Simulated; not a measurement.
# BP (F-43m): P_B, q = +2, part 2 of 2

How does the lattice of BP (F-43m) respond to P_B at charge +2, and which states lie at the filling edge? The model is a cell of 54 host atoms with 1 B taken out and 1 P put in.

Plane-wave PAW DFT, r2SCAN; relaxation and single points of a defect supercell at fixed charge in a uniform background.

So far: The structure; Relaxation, r2SCAN.

## Step 3: Levels and charges at this geometry

Level of this step: plane-wave PAW DFT, r2SCAN; single point of a charged defect supercell on the structure relaxed with r2SCAN; PAW set soft_1.

This run also reports how far each state near the gap is spread.

File qp2.point/input.yaml:

```yaml
crystal:
  checkpoint: "../qp2.relax.run"
  host: checkpoint
total_charge: 2
basis:
  ecutwfc: 500
  xc_grid: 2
hamiltonian:
  xc: r2scan
  pseudopotentials: { kind: paw, paw: { folder: soft_1 } }
kpoints:
  mp_grid: { grid: [2, 2, 2], shift: [0.5, 0.5, 0.5] }
scf:
  occupations: { method: fixed }
  max_iter: 100
output:
  forces: true
  eigenvalues: true
  charged_corrections:
    epsilon: 9.31
    static_epsilon: 9.42
    defect_position: [0.666667, 0.333333, 0.666667]
  eigenstates: { localisation: true }
  populations: true
  band_densities: [{ bands: [v1, v1] }, { bands: [c1, c1] }]
  write_density: true
  write_potential: true
  volumetric_format: npy
checkpoint:
  read: "../qp2.relax.run"
  write: "../qp2.point.run"
  compress: false
  write_wavefunctions: false
  write_every: 100000
```

On the command line:

```bash
dft run input.yaml --threads 4 --pin off --max-ram 7536MiB --backend cpu --events-out ev --progress --plain --runs-dir out
```

Numbers of over 12 decimals in the logs are rounded to 6 here.

Output:

```text
[...]
crystal.checkpoint: the structure is that of <dir>, a `relax` run, at its step 5: its result, under r2scan at a charge of 2 e; 54 atoms read, 0 with a starting moment; crystal.structure_sha256 for this input is
[...]
Crystal: 54 atoms, lattice volume = 630.129 Å³
Basis set: ecut = 500 eV, 16049 PW (Γ), exchange–correlation on 144×144×144 points (8 copies of the dense FFT grid, shifted against one another)
Bands: 162, of which v1, the nominal top of the filled ones, is band 108 counted from 1 (107 counted from 0)
Symmetry: 1 space group operations
[...]
k-points: 4 of 8 (time reversal used)
[...]
SCF iter   1: F=—  HF=-25370.732507 eV  |F-HF|=—  |Δ(HF+E_count)|=         —  Δρ=1.92e-6  dr2=1.80e-8  dr2_τ=2.79e-10  ethr=2.64e-11  ⟨swp⟩=3.0  Hψ=1520  notcnv=0
[...]
SCF iter   2: F=-25370.732507 eV  HF=-25370.732507 eV  |F-HF|=4.36e-9  |Δ(HF+E_count)|=   6.96e-9  Δρ=1.20e-6  dr2=7.22e-9  dr2_τ=1.10e-10  ethr=8.32e-12  ⟨swp⟩=8.0  Hψ=3286  notcnv=0
SCF 1 converged in 2 iterations: F = -25370.732507 eV  dr2 = 7.22e-9
[...]
SCF converged after 2 iterations
Free energy (F): -25370.732507 eV
[...]
Internal energy: -25370.732507 eV  (E = F + TS)
E sigma→0 (E₀):  -25370.732507 eV
Fermi energy:    9.139084 eV
[...]
--- Forces (eV/Å), atoms counted from 1 ---
  atom   1  B     -0.00311447    -0.00128959    -0.00165145
  atom   2  P      0.00349547     0.00253330     0.00276340
  [... 19 atoms left out ...]
  atom  22  P      0.00199452     0.00414569     0.00733762
  [... 1 atom left out ...]
  atom  24  P      0.01078905     0.01024484    -0.00812731
  atom  25  B     -0.00608940    -0.00290758     0.00403832
  [... 2 atoms left out ...]
  atom  28  P      0.00312154    -0.00143518     0.00714966
  [... 6 atoms left out ...]
  atom  35  B     -0.00482280    -0.00000338    -0.00421762
  [... 1 atom left out ...]
  atom  37  B     -0.00435225    -0.00342290     0.00089857
  [... 2 atoms left out ...]
  atom  40  P     -0.00150769     0.00014594     0.00419005
  [... 2 atoms left out ...]
  atom  43  B     -0.00425352    -0.00172936     0.00262111
  [... 3 atoms left out ...]
  atom  47  P      0.00937786     0.00072729    -0.00649256
  [... 5 atoms left out ...]
  atom  53  B     -0.00285663     0.00049104    -0.00185170
  [... 1 atom left out ...]
  max |Σ_I F_I| component: 1.36e-3 eV/Å
--- Charged-cell corrections in eV (Makov–Payne, q = +2.000 e, ε = 9.310 of the electrons, 9.420 with the ions) ---
[...]
E_corr1          = +1.042146  (monopole, q²α_M/2εL)
  F Makov-Payne    = n/a  (the rows are of the electrons' constant alone; dft place-levels tells what screens the charge)
[...]
--- Band table (eV) ---
[...]
[... further k-points left out ...]
--- Löwdin populations: 54 sites ---
  site symbol       q [e]
     0      B      3.6201
     1      P      4.2685
  [... 19 atoms left out ...]
    21      P      4.3056
  [... 1 atom left out ...]
    23      P      4.3071
    24      B      3.6243
  [... 2 atoms left out ...]
    27      P      4.3068
  [... 6 atoms left out ...]
    34      B      3.6244
  [... 1 atom left out ...]
    36      B      3.6243
  [... 2 atoms left out ...]
    39      P      4.3065
  [... 2 atoms left out ...]
    42      B      3.6229
  [... 3 atoms left out ...]
    46      P      4.5948
  [... 5 atoms left out ...]
    52      B      3.6230
  [... 1 atom left out ...]
  spilling = 0.008609 (of n_electrons = 216.000000)
--- Band densities, each state counted as filled ---
  window                                       electrons  max residual (eV)  cut levels
  bands: [v1, v1]                               2.000000             2.7e-9           0
  bands: [c1, c1]                               2.000000             2.6e-5           0
```

The job ended after 44 s (4 threads of Arm Neoverse N1, shared host; peak memory 2.6 GiB; 2.9 min of CPU time).

From eigenstates.tsv, first k-point; energies on the run's zero. The participation number counts the atoms that a state is spread over, of 54; bands count from 0.

```csv
spin,band,energy (eV),occupation,participation,largest share on,share
both,102,7.859,2.00,46.6,P26,0.03
both,103,8.187,2.00,52.2,B33,0.03
both,104,8.188,2.00,52.2,B3,0.03
both,105,8.371,2.00,49.7,B21,0.03
both,106,9.138,2.00,51.4,B31,0.03
both,107,9.139,2.00,51.4,B39,0.03
both,108,10.621,0.00,22.6,P47,0.11
both,109,10.905,0.00,24.5,P47,0.14
both,110,10.907,0.00,24.6,P47,0.13
both,111,11.117,0.00,22.8,P47,0.13
both,112,11.361,0.00,42.7,P40,0.05
```

Under r2SCAN at the first k-point of a 2×2×2 shifted mesh, the highest filled state is spread over 51 of 54 atoms, and the lowest empty one, 1.48 eV above it, is spread over 23 of 54 atoms.

Valence electrons by atom (Löwdin), nearest atoms first, with the excess over far atoms of the same element, which can also hold differences between inequivalent host sites (the log counts sites from 0):

```csv
atom,distance from the centre (Å),electrons,excess
P47,0.01,4.595,0.326
P24,2.15,4.307,0.038
P28,2.15,4.307,0.038
P40,2.15,4.307,0.038
P22,2.16,4.306,0.037
B25,3.23,3.624,0.007
B35,3.23,3.624,0.007
B43,3.23,3.623,0.006
```

Smooth density of the highest filled band in the ac plane at fractional y = 0.333, through the centre, with atoms of B and P within 0.45 Å of it.

Ten steps, logarithmic in the rise over the least value, from '0' (0.01 × 1e-2 Å⁻³) to '9' (1.57 × 1e-2 Å⁻³), each cell a mean:
```
899986324798875235899986335
689998522578887413689998512
257888653246776521357888653
313567776412455553124567876
620236888630124666310246888
741015798741014677520025799
754323689743213577533214699
777653477766542354356532478
799875345798875222478753245
689987423688886301468765322
257787653256776531246665542
323557886413556665213446776
521136898630135787410135787
631025899741014787521014788
644323799754423688644423688
777653578887763478777763468
799886345899986345799986334
589987423689998413689998521
257787543357888642257888653
423556776324566775313567786
631135787520235787520136888
641115788631015798631025798
744323689633313699754323699
777763467766653478787753478
```
Columns run along a (9.6 Å), rows up along c (9.6 Å). Atoms in or near the plane, at fractional coordinates: B at (0.00, 0.00), B at (0.00, 0.33), B at (0.00, 0.67), B at (0.33, 0.00), B at (0.33, 0.33), B at (0.33, 0.67), B at (0.67, 0.00), B at (0.67, 0.33), P at (0.67, 0.67).

Smooth density of the lowest empty band in the ac plane at fractional y = 0.333, through the centre, with atoms of B and P within 0.45 Å of it.

Values in Å⁻³, 13 rows by 16 columns, each cell a mean:
```
0.001 0.002 0.001 0.002 0.001 0.001 0.004 0.005 0.005 0.005 0.004 0.002 0.002 0.002 0.001 0.001
0.000 0.001 0.002 0.006 0.003 0.001 0.004 0.012 0.021 0.013 0.003 0.001 0.002 0.005 0.005 0.001
0.001 0.001 0.001 0.003 0.002 0.001 0.003 0.007 0.012 0.011 0.012 0.009 0.003 0.003 0.003 0.002
0.005 0.003 0.001 0.001 0.003 0.003 0.004 0.004 0.007 0.019 0.035 0.058 0.017 0.002 0.001 0.002
0.005 0.008 0.003 0.002 0.005 0.004 0.003 0.003 0.003 0.009 0.012 0.031 0.025 0.003 0.004 0.004
0.002 0.003 0.003 0.003 0.003 0.002 0.002 0.002 0.003 0.003 0.007 0.015 0.013 0.014 0.015 0.004
0.003 0.003 0.002 0.002 0.002 0.001 0.001 0.003 0.003 0.002 0.003 0.005 0.007 0.014 0.017 0.004
0.009 0.006 0.002 0.001 0.002 0.003 0.002 0.001 0.002 0.002 0.003 0.004 0.004 0.005 0.006 0.005
0.008 0.008 0.002 0.001 0.002 0.002 0.003 0.002 0.001 0.003 0.004 0.003 0.002 0.001 0.001 0.002
0.002 0.005 0.008 0.009 0.004 0.001 0.001 0.002 0.003 0.003 0.004 0.003 0.002 0.004 0.004 0.001
0.001 0.002 0.008 0.015 0.007 0.001 0.001 0.001 0.002 0.003 0.002 0.001 0.001 0.003 0.004 0.002
0.002 0.001 0.002 0.005 0.005 0.005 0.004 0.003 0.002 0.004 0.006 0.003 0.001 0.001 0.001 0.001
0.004 0.003 0.001 0.001 0.003 0.009 0.010 0.005 0.002 0.003 0.006 0.006 0.002 0.000 0.001 0.002
```
Columns run along a (9.6 Å), rows up along c (9.6 Å). Atoms in or near the plane, at fractional coordinates: B at (0.00, 0.00), B at (0.00, 0.33), B at (0.00, 0.67), B at (0.33, 0.00), B at (0.33, 0.33), B at (0.33, 0.67), B at (0.67, 0.00), B at (0.67, 0.33), P at (0.67, 0.67).

Electrostatic potential energy in the ac plane at fractional y = 0.333, through the centre, with atoms of B and P within 0.45 Å of it. With pseudopotentials it is smooth inside the atoms' cores, unlike the true potential.

Ten even steps from '_' (-33 eV) to '@' (12 eV), each cell a mean:
```
__..**%%####%%##::__..**%%****####--__..++%%########::
++++##%%**--==####++++##%%**--==####**++##%%**--==####
@@@@@@%%##--::==##@@@@@@@@##==--++%%@@@@@@%%##--::==##
@@@@@@@@%%**==++##@@@@@@@@@@##****%%@@@@@@@@%%**====##
@@@@@@@@@@@@%%##%%@@@@@@@@@@%%%%##%%%%@@@@@@@@@@%%##%%
%%@@@@@@@@@@%%####%%@@@@@@@@%%##====**%%@@@@@@@@%%####
--##@@@@@@@@%%--..--##@@@@@@%%++____..==%%@@@@@@%%==..
__::##@@@@@@%%--____--%%@@@@%%**________++%%@@@@%%==__
__..++%%######**::__..**%%%%%%##==______::##%%%%%%##--
++++##%%**--==####++++####**++**##++::..--####++++**##
%%%%@@%%##--::==##%%%%%%%%**----**%%##**##%%##++--==##
%%@@@@@@%%**====##@@@@@@@@%%++==**%%@@@@@@@@%%##++==**
%%@@@@@@@@@@%%##%%@@@@@@@@@@%%####%%@@@@@@@@@@@@%%####
%%@@@@@@@@@@%%####%%@@@@@@@@@@%%####%%@@@@@@@@@@%%####
==##@@@@@@@@%%==::--##@@@@@@@@%%==::==##@@@@@@@@%%++::
__--##@@@@@@%%==____::%%@@@@@@%%==____::##@@@@@@%%==__
__..**%%########::__..**%%########::__..++%%########::
++==**%%**--==####++==##%%**--==####++==**%%**====####
%%%%%%%%##--::==##%%%%@@%%##--::==##%%%%%%%%##--::==##
@@@@@@@@%%**====##@@@@@@@@%%**====##@@@@@@@@%%**====##
@@@@@@@@@@@@%%##%%@@@@@@@@@@@@%%##%%@@@@@@@@@@@@%%##%%
%%@@@@@@@@@@%%####%%@@@@@@@@@@%%####%%@@@@@@@@@@%%####
--##@@@@@@@@%%--..--##@@@@@@@@%%==..--##@@@@@@@@%%==..
__::##@@@@@@%%--____--%%%%%%%%%%==____::##@@@@@@%%==__
```
Columns run along a (9.6 Å; values clipped at the 3rd and 97th percentile), rows up along c (9.6 Å). Atoms in or near the plane, at fractional coordinates: B at (0.00, 0.00), B at (0.00, 0.33), B at (0.00, 0.67), B at (0.33, 0.00), B at (0.33, 0.33), B at (0.33, 0.67), B at (0.67, 0.00), B at (0.67, 0.33), P at (0.67, 0.67).

From the caveats of place-levels on the r2SCAN run of this state at a 2×2×2 shifted mesh, each cut to its opening words:

- charge +2: it parts from the run at its places by a charge that spreads by about 2.1 Å along one vector (1.4 Å or more is wide), by its potential at epsilon 9.31, taken [...]
- charge +2: its alignment with the host at atomic sites is doubtful: the mean over the far sites moves by -0.1701 eV from their farther parts to their nearer, more than [...]

## Step 4: What came out

* charge: +2
* total moment: none, the run has no spin polarisation
* energy gained in the first finished relaxation of this state as set up: 3.55 eV, from the randomly displaced start
* largest displacement from the ideal sites: 0.19 Å
* neighbours of P47: P 2.15, P 2.15, P 2.15, P 2.15, B 3.23, B 3.23, B 3.23, B 3.24, B 3.24, B 3.24, B 3.24, B 3.24, B 3.24, B 3.24 Å
* move of P47 off its site: 0.01 Å
* highest filled state at the first k-point: spread over 51 of 54 atoms
* lowest empty state at the first k-point: 1.48 eV above it, spread over 23 of 54 atoms

At charge +2 the cell relaxes by 3.55 eV from its start (a figure that depends in part on that start) in its first finished relaxation; after the last one (r2SCAN) atoms stand up to 0.19 Å from the ideal sites; at the first k-point the highest filled state is spread over 51 of 54 atoms and the lowest empty one lies 1.48 eV above it. place-levels (r2SCAN) holds charge +2 at 0 μB, and puts (+2/+1) at 0.61 eV above the valence top, with a gap of 1.41 eV. The energy fell by 3.548 eV from the randomly displaced start; against the sites as typed, P22 ends farthest off, by 0.19 Å, once the mean shift is taken out. Against a neutral run at the same places, place-levels reads the difference in charge as wide (2.13 Å where it is widest against the cell, wide from 1.36 Å); the carrier so read can be that of either run. Limits: r2SCAN makes the gap too small and tends to spread out bound carriers.

[Logs are printed without paths, hosts, clocks, repeated set-up lines and the standing remarks that a program may print on its own settings, such as how far it seeks lower states.]

[Hosts, paths, dates, database ids (printed as entryN), source tags and the programs' standing remarks are cut or masked in the printed files.]

[A defect's name tells the site on which it was built; relaxed atoms can leave that site.]

[For some hosts the program warned that the k-mesh of the response run may be too coarse for force constants and the static dielectric constant; such warnings are not shown here.]
